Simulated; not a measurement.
# The antisite Ga_N in GaN (P6_3mc) at charge 0, part 2 of 2

How does the lattice of GaN (P6_3mc) respond to Ga_N at charge 0, and which states lie at the filling edge? The model is a cell of 72 host atoms with 1 N taken out and 1 Ga put in.

Plane-wave PAW DFT, r2SCAN and HSE06; relaxation and single points of a defect supercell.

So far. Step 3 (Levels and charges at this geometry): Under r2SCAN at the first k-point of a 2×2×2 shifted mesh, the highest filled state is spread over 10 of 72 atoms, and the lowest empty one, 0.62 eV above it, is spread over 8 of 72 atoms.

## 4. Relaxing the atoms, HSE06

Level of this step: plane-wave PAW DFT, HSE06; relaxation of all atoms of a supercell.

A change of functional changes the forces, most of all where a carrier localises, so the structure is relaxed again under HSE06.

The sampling is now one point at (¼, ¼, ¼).

q0.hrelax/input.yaml

```yaml
crystal:
  checkpoint: "../q0.relax.run"
  host: checkpoint
basis:
  ecutwfc: 420
  xc_grid: 2
hamiltonian:
  xc: hse06
kpoints:
  mp_grid: { grid: [1, 1, 1], shift: [0.25, 0.25, 0.25] }
scf:
  occupations: { method: fixed }
  max_iter: 100
output:
  forces: true
  charged_corrections:
    epsilon: [5.84, 5.84, 6.02]
    static_epsilon: [10.1, 10.1, 11.18]
    defect_position: [0.555556, 0.444444, 0.437946]
relax:
  f_tol: 0.03
  max_steps: 40
  escape_saddle: false
checkpoint:
  write: "../q0.hrelax.run"
  compress: false
  write_wavefunctions: true
  write_every: 100000
```

Run with:

```bash
dft run input.yaml --threads 32 --pin off --max-ram 84787MiB --backend cuda --events-out ev --progress --plain --runs-dir out --max-vram 78GiB
```

Numbers of over 12 decimals in the logs are rounded to 6 here.

The program printed:

```text
[...]
Warning: kpoints.mp_grid.shift: disabling space-group detection — at a shift other than 0 and half a step a hybrid functional's run that is held to the crystal's symmetry can end above its lowest state, and by default nothing tells of it, so the full k-mesh [...]
[...]
exact exchange: scf.exx.singularity resolves to wigner_seitz, which cuts the screened interaction at the faces of the exchange supercell's Wigner-Seitz cell, so that each pair interacts once, at the shortest of its separations (the periodic images that this [...]
[...]
davidson cushion auto → on  (no smearing: the cushion is to keep the highest requested band from converging to the state above it; pin scf.eigensolver.cushion to override)
[...]
Crystal: 72 atoms, lattice volume = 818.710 Å³
Basis set: ecut = 420 eV, 15995 PW (Γ), exchange–correlation on 128×128×144 points (8 copies of the dense FFT grid, shifted against one another)
[...]
Free energy (F): -153456.364035 eV
[...]
Internal energy: -153456.364035 eV  (E = F + TS)
E sigma→0 (E₀):  -153456.364035 eV
Fermi energy:    10.716441 eV
[...]
--- Forces (eV/Å), atoms counted from 1 ---
  atom   1  Ga     0.00198105     0.00015310     0.00270081
  atom   2  Ga     0.00325043    -0.00483259     0.00407697
  [... 4 atoms left out ...]
  [... 66 more lines of this table ...]
  max |Σ_I F_I| component: 5.26e-6 eV/Å
--- Band table (eV) ---
[...]
guard bands above this table: 37 of the run's 400 bands. The solve was not asked for them (output.publish_guard_bands: true or output.eigenvalues: true publishes all)
--- Relaxed structure (5 steps of the walk, 4 accepted, 0 SCFs on fresh bases) ---
  F+E_penalty+E_count = -153456.36403547 eV   max|allowed force component| = 2.359e-2 eV/Å
  atoms:
    - { symbol: Ga, position: [0.223710, 0.110137, 0.247845] }
    - { symbol: Ga, position: [0.108483, 0.221760, 0.499343] }
    [... 4 atoms left out ...]
  [... 66 more lines of this table ...]
```

Run time: 30 s. Hardware: 1 × NVIDIA GB200 with 32 threads of Arm Neoverse V2, shared host; peak memory 2.6 GiB; 2 min of CPU time.

Relaxation path:

```tsv
step	energy less that of the first step (eV)	largest force component (eV/Å)
1	0.0000	0.2339
2	-0.0069	0.0700
3	-0.0085	0.0342
4	-0.0036	0.1021
5	-0.0102	0.0236
```

Relaxation step 4 was tried and not accepted.

The atoms that moved most (Å):

```tsv
atom	dx	dy	dz	length
Ga33	-0.016	0.010	-0.031	0.036
Ga35	0.018	-0.012	-0.025	0.033
N36	-0.012	0.007	-0.017	0.022
Ga26	-0.005	-0.002	0.021	0.021
Ga58	-0.002	0.006	0.020	0.021
N32	0.001	-0.006	0.015	0.017
N64	0.005	0.002	0.014	0.015
N11	0.013	0.001	0.000	0.013
```

The largest force component ends at 0.0236 eV/Å, within the tolerance of 0.03 eV/Å. The energy fell by 0.01 eV.

Neighbours of Ga35 at the end:

```tsv
atom	distance (Å)
Ga33	2.212
Ga58	2.246
Ga26	2.248
Ga34	2.300
N36	3.102
N27	3.180
N59	3.181
N43	3.184
N11	3.189
```

## 5. Single point

This run also reports how far each state near the gap is spread.

q0.hyb/input.yaml

```yaml
crystal:
  checkpoint: "../q0.hrelax.run"
  host: checkpoint
basis:
  ecutwfc: 420
  xc_grid: 2
hamiltonian:
  xc: hse06
kpoints:
  mp_grid: { grid: [1, 1, 1], shift: [0.25, 0.25, 0.25] }
scf:
  occupations: { method: fixed }
  max_iter: 100
output:
  forces: true
  charged_corrections:
    epsilon: [5.84, 5.84, 6.02]
    static_epsilon: [10.1, 10.1, 11.18]
    defect_position: [0.555556, 0.444444, 0.437946]
  eigenvalues: true
  eigenstates: { localisation: true }
checkpoint:
  read: "../q0.hrelax.run"
  write: "../q0.hyb.run"
  compress: false
  write_wavefunctions: false
  write_every: 100000
```

The program printed:

```text
[...]
GPU FFT provider: cuFFT
GPU libraries: cuBLAS 13.8.1, cuFFT 12.4.0, cuSOLVER 12.3.2
[...]
Crystal: 72 atoms, lattice volume = 818.710 Å³
Basis set: ecut = 420 eV, 15995 PW (Γ), exchange–correlation on 128×128×144 points (8 copies of the dense FFT grid, shifted against one another)
Bands: 400, of which v1, the nominal top of the filled ones, is band 328 counted from 1 (327 counted from 0)
Symmetry: 1 space group operations
k-points: 1
[...]
GPU buffer pool allocated for 294912 grid points (all kernels)
GPU transforms: local potential and band sums: pruned to the plane-wave sphere, on 64×64×72
[...]
Exchange kernel: α = 0.2500, screened, ω = 0.2079 Å⁻¹, Wigner–Seitz truncation, v(0) = 874.3708 eV·Å³, q-mesh 1×1×1, nearest image of the exchange supercell L = 9.55 Å, pair-density grid 45×45×50, without the augmentation charges, whose exchange is taken in [...]
Frozen-core exchange: fock
[...]
SCF iter   2: F=-153456.364035 eV  HF=-153456.364036 eV  |Δ(HF+E_count)|=  9.02e-10  Δρ=2.01e-6  dr2=8.18e-8  Hψ=1103
SCF 1 converged in 2 iterations: F = -153456.364035 eV  dr2 = 8.18e-8
  Residual-converged pass: ⟨swp⟩=2.0  Hψ=808  notcnv=0  max |occ|·‖R‖ = 3.8e-6 eV (tolerance 6.7e-6 eV)  dr2=8.25e-8  dr2_onsite=1.76e-9  max |Δocc| = 0.0e0
[...]
hybrid outer 1: dexx = +8.953e-9 eV, tail = 1.72e-7 eV
[...]
eigensolver tolerance schedule: the retry pair's looser diagonalisation over-reported the residual by 0.11 of it (diagonalisation noise at 0.12 of the residual, at the tolerance the schedule requests for it); [...]
[...]
SCF 2 converged in 5 iterations: F = -153456.364035 eV  dr2 = 7.87e-10
[...]
Free energy (F): -153456.364035 eV
[...]
Internal energy: -153456.364035 eV  (E = F + TS)
E sigma→0 (E₀):  -153456.364035 eV
Fermi energy:    10.716443 eV
[...]
--- Forces (eV/Å), atoms counted from 1 ---
  atom   1  Ga     0.00197853     0.00014032     0.00266652
  atom   2  Ga     0.00322883    -0.00481583     0.00408818
  [... 4 atoms left out ...]
  [... 66 more lines of this table ...]
  max |Σ_I F_I| component: 3.95e-5 eV/Å
--- Band table (eV) ---
[...]
```

Run time: 6.8 s. Hardware: 1 × NVIDIA GB200 with 32 threads; peak memory 2.3 GiB.

Under HSE06 at one point at (¼, ¼, ¼), the highest filled state is spread over 9 of 72 atoms, and the lowest empty one, 1.16 eV above it, is spread over 8 of 72 atoms.

## 6. Outcome

```yaml
charge: 0
total_moment: none, the run has no spin polarisation
energy_gained_in_the_first_finished_relaxation_of_this_state_as_set_up: 6.67 eV, from the randomly displaced start
largest_displacement_from_the_ideal_sites_hse06: 0.42 Å, counted against the far atoms
neighbours_of_ga35_hse06: Ga 2.21, Ga 2.25, Ga 2.25, Ga 2.30, N 3.10, N 3.18, N 3.18, N 3.18, N 3.19 Å
move_of_ga35_off_its_site: 0.15 Å
highest_filled_state_at_the_first_k_point_r2scan_2x2x2_shifted_mesh: spread over 10 of 72 atoms
lowest_empty_state_at_the_first_k_point_r2scan_2x2x2_shifted_mesh: 0.62 eV above it, spread over 8 of 72 atoms
highest_filled_state_at_the_first_k_point_hse06_one_point_at: spread over 9 of 72 atoms
lowest_empty_state_at_the_first_k_point_hse06_one_point_at: 1.16 eV above it, spread over 8 of 72 atoms
```

At charge 0 the cell relaxes by 6.67 eV from its start (a figure that depends in part on that start) in its first finished relaxation; after the last one (HSE06) atoms stand up to 0.42 Å from the ideal sites; at the first k-point (r2SCAN, 2×2×2 shifted mesh) the highest filled state is spread over 10 of 72 atoms and the lowest empty one lies 0.62 eV above it. The energy fell by 6.665 eV from the randomly displaced start; against the sites as typed, Ga33 ends farthest off, by 0.40 Å. Under HSE06, from the first step to the last the energy fell by 0.010 eV, and the largest move was 0.036 Å (Ga33). What this leaves open (HSE06 results): one k-point off the zone centre stands for the whole zone.

[Logs are printed without paths, hosts, clocks, repeated set-up lines and the standing remarks that a program may print on its own settings, such as how far it seeks lower states.]

[Hosts, paths, dates, database ids (printed as entryN), source tags and the programs' standing remarks are cut or masked in the printed files.]

[A defect's name tells the site on which it was built; relaxed atoms can leave that site.]

[For some hosts the program warned that the k-mesh of the response run may be too coarse for force constants and the static dielectric constant; such warnings are not shown here.]
